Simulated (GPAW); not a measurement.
An input for GPAW 26.7.0 (BiTeI (P3m1)):

```python
import json
import numpy as np
from gpaw.mpi import world
from gpaw.response.g0w0 import G0W0

gw = G0W0('full.gpw',
    filename='gw',
    kpts=[0, 2],
    bands=(12, 16),
    ecut=60,
    nbands=117,
    integrate_gamma='WS',
    ppa=True,
    xc='rALDA',
    fxc_mode='GWG')
gw.calculate()
res = {mode: {k: v for k, v in r.items() if k != 'sigma_eskwn'}
       for mode, r in gw.all_results.items()}

if world.rank == 0:
    with open('result.json', 'w') as f:
        json.dump(res, f, default=lambda x: x.tolist())
```

```sh
mpirun -n 4 gpaw python run.py
```

The stored states that it reads are on a 3×3×4 mesh. It takes space group P3m1 (No. 156, trigonal). The conventional cell has a = 4.339 Å, b = 4.339 Å, c = 6.854 Å, α = 90.00°, β = 90.00°, γ = 120.00°. Nearest to Bi lie 3 Te at 2.98 Å and 3 I at 3.20 Å. Nearest to Te lie 3 Bi at 2.98 Å. Nearest to I lie 3 Bi at 3.20 Å. Farther neighbours and most contacts between anions are not listed.

How long will it take on 4 MPI ranks of Intel Xeon Platinum 8488C (Sapphire Rapids), shared host, and how much memory?

It took 3.3 min; on shared hardware allow 98 s to 6.5 min. Peak host memory was 4.5 GiB.

The screening grows as filled bands × empty bands × pairs of k points, times the square of the screening basis for the matrix.

[Paths, hosts, dates, memory and timing lines, banners, echoed tables and standing remarks are left out of the program output.]

[Logs are printed without paths, hosts, clocks, repeated set-up lines and the standing remarks that a program may print on its own settings, such as how far it seeks lower states.]

[Runs of the session that timed out or met a known fault of the program may be left out.]

[Hosts, paths, dates, database ids (printed as entryN), source tags and the programs' standing remarks are cut or masked in the printed files.]
